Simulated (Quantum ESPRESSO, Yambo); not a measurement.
An input for Yambo 5.3.0 (GaAs (P6_3mc)):

```
optics
bss
bse
em1s
dipoles
rim_cut
RandQpts= 1000000
RandGvec= 1 RL
Chimod= "HARTREE"
BSKmod= "SEX"
BSEmod= "resonant"
BSSmod= "h"
BSENGexx= 20 Ry
BSENGBlk= 4 Ry
% BSEQptR
 1 | 1 |
%
% BSEBands
 41 | 48 |
%
% BEnRange
 0 | 6 | eV
%
% BDmRange
 0.1 | 0.1 | eV
%
BEnSteps= 121
% BLongDir
 1 | 0 | 0 |
%
% BndsRnXs
 27 | 65 |
%
NGsBlkXs= 4 Ry
% LongDrXs
 1 | 1 | 1 |
%
% KfnQP_E
 0.853 | 1.0 | 1.0 |
%
BSHayTrs= -0.02
FFTGvecs= 47 Ry
```

```sh
OMP_NUM_THREADS=1 mpirun -n 4 yambo -F bse11.in -J bse11,bse9_W -C bse11 > bse11.log
```

The stored states that it reads are on a 12×12×8 mesh. It takes space group P6_3mc (No. 186, hexagonal). The conventional cell has a = 3.994 Å, b = 3.994 Å, c = 6.586 Å, α = 90.00°, β = 90.00°, γ = 120.00°. Ga has 4 As at 2.45 to 2.46 Å nearest. Nearest to As lie 4 Ga at 2.45 to 2.46 Å. Farther neighbours are not listed.

How long will it take on 4 MPI ranks of Arm Neoverse V1, shared host, and how much memory?

It took 17 min; on shared hardware allow 8.7 min to 35 min. Peak host memory was 5.7 GiB.

The kernel grows as the square of the matrix size, and full diagonalisation as its cube.

[Paths, hosts, dates, memory and timing lines, banners, echoed tables and standing remarks are left out of the program output.]

[Logs are printed without paths, hosts, clocks, repeated set-up lines and the standing remarks that a program may print on its own settings, such as how far it seeks lower states.]

[Runs of the session that timed out or met a known fault of the program may be left out.]

[Hosts, paths, dates, database ids (printed as entryN), source tags and the programs' standing remarks are cut or masked in the printed files.]

[This study's Quantum ESPRESSO runs used version 7.5.]
